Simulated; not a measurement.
## Magnetic state of GdCoC2 from several starts

Aim: find out whether GdCoC2 carries moments, and which collinear order costs least.

Program: an electronic-structure code. Level of theory: PBEsol with U = 6 eV on Gd f; plane-wave spin-polarised DFT, collinear, default PAW files, self-consistent single point. Results are calculated unless marked as measured.

Most raw output is cut from this account.

## Step 1: The starting structure

The structure is orthorhombic, space group Amm2 (No. 38). The conventional cell has a = 3.643 Å, b = 4.484 Å, c = 6.004 Å, α = 90.00°, β = 90.00°, γ = 90.00°. Nearest to Gd lie 8 C at 2.66 to 2.68 Å and 6 Co at 2.94 to 2.97 Å. Nearest to Co lie 4 C at 1.93 to 1.97 Å and 6 Gd at 2.94 to 2.97 Å. Nearest to C lie 1 C at 1.37 Å and 2 Co at 1.93 to 1.97 Å and 4 Gd at 2.66 to 2.68 Å. Farther neighbours are not listed.

## Step 2: Start 1: ferro ++

A self-consistent run from these starting moments shows which magnetic state they lead to.

All moments start parallel, the simplest order.

Input file input.yaml:

```yaml
crystal:
  lattice:
    - [3.64299258, 0.0, 0.0]
    - [0.0, 2.241891455, 3.00195004]
    - [0.0, -2.241891455, 3.00195004]
  atoms:
    - { symbol: Gd, position: [0.0, 0.00388472, 0.00388472], spin: 7.0 }
    - { symbol: Co, position: [0.5, 0.38828412, 0.38828412], spin: 2.0 }
    - { symbol: C, position: [0.5, 0.84968538, 0.54313322] }
    - { symbol: C, position: [0.5, 0.54313322, 0.84968538] }
magnetization:
  spin_polarized: true
kpoints:
  mp_grid: { grid: [10, 10, 10] }
hamiltonian:
  xc: pbesol
  hubbard: { sites: [{ species: Gd, l: f, u_eff: 6.0 }] }
scf:
  occupations: { method: fermi_dirac, width: 0.1 }
  lower_state_search: "off"
checkpoint:
  write: ground.run
  compress: false
  write_wavefunctions: false
  write_every: 100000
```

Launch:

```console
> dft run input.yaml --threads 4 --pin off --max-ram 8192MiB --backend cpu --events-out ev --progress --plain --runs-dir out
```

Elapsed: 26 s, on 4 threads of Arm Neoverse V2, shared host; peak memory 0.86 GiB; 96 s of CPU time.

Site moment by atom:

```
atom  site moment (μB)
 Gd1              6.98
 Co2             -0.09
  C3             -0.01
  C4             -0.01
```

The run ends ferromagnetic, with moments up to 6.98 μB; some typed moments fell under 0.15 μB.

## Step 3: Start 2: antiferro q=(0,0,1/2) +−+−

Wavevectors q are in fractions of the reciprocal vectors of the first cell as typed.

Now an order with opposed moments, at the same cutoff and smearing.

The cell is doubled to 8 atoms to hold this order.

input.yaml, the sections that differ from step 2:

```yaml
crystal:
  lattice:
    - [3.64299258, 0.0, 0.0]
    - [0.0, 2.241891455, 3.00195004]
    - [0.0, -4.48378291, 6.00390008]
  atoms:
    - { symbol: Gd, position: [0.0, 0.00388472, 0.00194236], spin: 7.0 }
    - { symbol: Gd, position: [0.0, 0.00388472, 0.50194236], spin: -7.0 }
    - { symbol: Co, position: [0.5, 0.38828412, 0.19414206], spin: 2.0 }
    - { symbol: Co, position: [0.5, 0.38828412, 0.69414206], spin: -2.0 }
    - { symbol: C, position: [0.5, 0.84968538, 0.27156661] }
    - { symbol: C, position: [0.5, 0.84968538, 0.77156661] }
    - { symbol: C, position: [0.5, 0.54313322, 0.42484269] }
    - { symbol: C, position: [0.5, 0.54313322, 0.92484269] }
kpoints:
  mp_grid: { grid: [10, 10, 5] }
output:
  write_density: true
  write_potential: true
  elf: true
  volumetric_format: npy
# magnetization, hamiltonian, scf, checkpoint: as in step 2
```

Run time: 50 s. Hardware: 4 threads; peak memory 1.6 GiB; 3.3 min of CPU time.

Site moment by atom:

| atom | site moment (μB) |
| --- | --- |
| Gd1 | 6.97 |
| Gd2 | -6.97 |
| Co3 | -0.06 |
| Co4 | 0.06 |
| C5 | 0.00 |
| C6 | 0.00 |
| C7 | 0.01 |
| C8 | -0.01 |

The run ends antiferromagnetic, with moments up to 6.97 μB; some typed moments fell under 0.15 μB, 0.554 meV an atom above the first run in free energy.

## Step 4: Order 3, typed as antiferro q=(1/2,1/2,1/2) +−+−

The density is converged from the given moments; the state reached depends on that start.

The cell is doubled to 8 atoms to hold this order.

This run holds the same structure in another cell (a 3.643 → 7.286 Å, b 3.747 → 5.226 Å, c 7.493 → 5.226 Å, α 73.5 → 50.8°, β 90.0 → 45.8°, γ 90.0 → 45.8°).

input.yaml, the sections that differ from step 3:

```yaml
crystal:
  lattice:
    - [7.28598516, 0.0, 0.0]
    - [3.64299258, 2.241891455, 3.00195004]
    - [3.64299258, -2.241891455, 3.00195004]
  atoms:
    - { symbol: Gd, position: [0.99611528, 0.00388472, 0.00388472], spin: 7.0 }
    - { symbol: Gd, position: [0.49611528, 0.00388472, 0.00388472], spin: -7.0 }
    - { symbol: Co, position: [0.86171588, 0.38828412, 0.38828412], spin: 2.0 }
    - { symbol: Co, position: [0.36171588, 0.38828412, 0.38828412], spin: -2.0 }
    - { symbol: C, position: [0.5535907, 0.84968538, 0.54313322] }
    - { symbol: C, position: [0.0535907, 0.84968538, 0.54313322] }
    - { symbol: C, position: [0.5535907, 0.54313322, 0.84968538] }
    - { symbol: C, position: [0.0535907, 0.54313322, 0.84968538] }
kpoints:
  mp_grid: { grid: [5, 10, 10] }
# magnetization, hamiltonian, scf, checkpoint: as in step 3
# output: removed
```

It took 43 s on 4 threads; peak memory 1.5 GiB.

Site moment by atom:

```csv
atom,site moment (μB)
Gd1,6.97
Gd2,-6.97
Co3,0.00
Co4,0.00
C5,0.00
C6,0.00
C7,0.00
C8,0.00
```

The run ends antiferromagnetic, with moments up to 6.97 μB; some typed moments fell under 0.15 μB, 0.879 meV an atom above the first run in free energy.

## Step 5: Order 4, typed as antiferro q=(0,1/2,1/2) +−+−

This order needs a doubled cell of 8 atoms.

This run holds the same structure in another cell (a 7.286 → 3.643 Å, b 5.226 → 7.493 Å, c 5.226 → 6.004 Å, α 50.8 → 36.8°, β 45.8 → 90.0°, γ 45.8 → 90.0°).

input.yaml, the sections that differ from step 4:

```yaml
crystal:
  lattice:
    - [3.64299258, 0.0, 0.0]
    - [0.0, 4.48378291, 6.00390008]
    - [0.0, 0.0, 6.00390008]
  atoms:
    - { symbol: Gd, position: [0.0, 0.0, 0.00388472], spin: 7.0 }
    - { symbol: Gd, position: [0.0, 0.5, 0.00388472], spin: -7.0 }
    - { symbol: Co, position: [0.5, 0.0, 0.38828412], spin: 2.0 }
    - { symbol: Co, position: [0.5, 0.5, 0.38828412], spin: -2.0 }
    - { symbol: C, position: [0.5, 0.15327608, 0.54313322] }
    - { symbol: C, position: [0.5, 0.65327608, 0.54313322] }
    - { symbol: C, position: [0.5, 0.84672392, 0.84968538] }
    - { symbol: C, position: [0.5, 0.34672392, 0.84968538] }
kpoints:
  mp_grid: { grid: [10, 5, 10] }
# magnetization, hamiltonian, scf, checkpoint: as in step 4
```

Wall time 35 s (4 threads); peak memory 1.2 GiB; 2.3 min of CPU time.

The run ends antiferromagnetic, with moments up to 6.97 μB; some typed moments fell under 0.15 μB, 0.492 meV an atom above the first run in free energy.

## Step 6: Run 5 (antiferro q=(1/2,0,1/2) +−+−)

The cell is doubled to 8 atoms to hold this order.

This run holds the same structure in another cell (a 3.643 → 7.286 Å, b 7.493 → 3.747 Å, c 6.004 → 5.226 Å, α 36.8 → 78.3°, β 90.0 → 45.8°).

input.yaml, the sections that differ from step 5:

```yaml
crystal:
  lattice:
    - [7.28598516, 0.0, 0.0]
    - [0.0, 2.241891455, 3.00195004]
    - [3.64299258, -2.241891455, 3.00195004]
  atoms:
    - { symbol: Gd, position: [0.99805764, 0.00388472, 0.00388472], spin: 7.0 }
    - { symbol: Gd, position: [0.49805764, 0.00388472, 0.00388472], spin: -7.0 }
    - { symbol: Co, position: [0.05585794, 0.38828412, 0.38828412], spin: 2.0 }
    - { symbol: Co, position: [0.55585794, 0.38828412, 0.38828412], spin: -2.0 }
    - { symbol: C, position: [0.97843339, 0.84968538, 0.54313322] }
    - { symbol: C, position: [0.47843339, 0.84968538, 0.54313322] }
    - { symbol: C, position: [0.82515731, 0.54313322, 0.84968538] }
    - { symbol: C, position: [0.32515731, 0.54313322, 0.84968538] }
kpoints:
  mp_grid: { grid: [5, 10, 10] }
# magnetization, hamiltonian, scf, checkpoint: as in step 5
```

The job ended after 90 s (4 threads; peak memory 2.3 GiB; 5.9 min of CPU time).

The run ends antiferromagnetic, with moments up to 6.97 μB; some typed moments fell under 0.15 μB, 0.521 meV an atom above the first run in free energy.

## Step 7: Run 6 (antiferro q=(0,1/2,1/2) +−−+)

This order needs a doubled cell of 8 atoms.

input.yaml, the sections that differ from step 6:

```yaml
crystal:
  lattice:
    - [3.64299258, 0.0, 0.0]
    - [0.0, 4.48378291, 6.00390008]
    - [0.0, 0.0, 6.00390008]
  atoms:
    - { symbol: Gd, position: [0.0, 0.0, 0.00388472], spin: 7.0 }
    - { symbol: Gd, position: [0.0, 0.5, 0.00388472], spin: -7.0 }
    - { symbol: Co, position: [0.5, 0.0, 0.38828412], spin: -2.0 }
    - { symbol: Co, position: [0.5, 0.5, 0.38828412], spin: 2.0 }
    - { symbol: C, position: [0.5, 0.15327608, 0.54313322] }
    - { symbol: C, position: [0.5, 0.65327608, 0.54313322] }
    - { symbol: C, position: [0.5, 0.84672392, 0.84968538] }
    - { symbol: C, position: [0.5, 0.34672392, 0.84968538] }
kpoints:
  mp_grid: { grid: [10, 5, 10] }
# magnetization, hamiltonian, scf, checkpoint: as in step 6
```

Elapsed: 34 s, on 4 threads; peak memory 1.2 GiB; 2.2 min of CPU time.

The run ends antiferromagnetic, with moments up to 6.97 μB; some typed moments fell under 0.15 μB, 0.492 meV an atom above the first run in free energy.

## Step 8: The states side by side

Lowest of the starts tried; no proof of the ground state; magnetic atoms are those with over 0.25 μB in the lowest state with moments; «order kept» is no where a typed moment turned over or fell under 0.15 μB. Ranking, by row:

```csv
typed order,final state,order kept,energy over the lowest (meV an atom),energy (meV a magnetic atom),largest moment (μB),net moment (μB a cell),atoms
ferro ++,ferromagnetic,no,0,0,6.979,7.019,4
"antiferro q=(0,1/2,1/2) +-+-",antiferromagnetic,no,0.492,1.968,6.974,0,8
"antiferro q=(0,1/2,1/2) +--+",antiferromagnetic,no,0.492,1.968,6.974,0,8
"antiferro q=(1/2,0,1/2) +-+-",antiferromagnetic,no,0.521,2.083,6.974,0,8
"antiferro q=(0,0,1/2) +-+-",antiferromagnetic,no,0.554,2.216,6.973,0,8
"antiferro q=(1/2,1/2,1/2) +-+-",antiferromagnetic,no,0.879,3.517,6.97,0,8
```

## Step 9: Outcome

```
lowest state found                : ferromagnetic (typed ferro ++)
largest site moment in that state : 6.98 μB
net moment a cell in that state   : 7.02 μB
next state                        : antiferromagnetic, 1.97 meV a magnetic atom higher
```

What this shows: Of the runs that finished, the ferromagnetic state from the start «ferro ++» lies lowest, with moments up to 6.98 μB, 2.0 meV a magnetic atom below the next, an antiferromagnetic state. The two lowest states lie so close that the mesh, the functional or spin–orbit coupling could swap them.

What this leaves open: Only free energies at a smearing of 0.1 eV are compared; with states at the Fermi level the differences shift at zero width. Only 5 distinct collinear end states were compared; further patterns, canted and longer-period orders are not in the ranking. The cell is a computed entry of a database, at its computed volume; whether it is the phase that this substance takes at low temperature was not checked, so the results belong to this structure alone. The program's own search for lower states was off in the run that this rests on. The 4f shell is half filled, so it carries no orbital moment to first order.

[Logs and program files are shortened in this print: banners, set-up blocks, solver, clock and traceback lines can be left out without a mark of their own.]

[Logs are printed without paths, hosts, clocks, repeated set-up lines and the standing remarks that a program may print on its own settings, such as how far it seeks lower states.]

[Hosts, paths, dates, database ids (printed as entryN), source tags and the programs' standing remarks are cut or masked in the printed files.]

[Where a cell is said to come from a database of computed structures, the database is the Materials Project.]
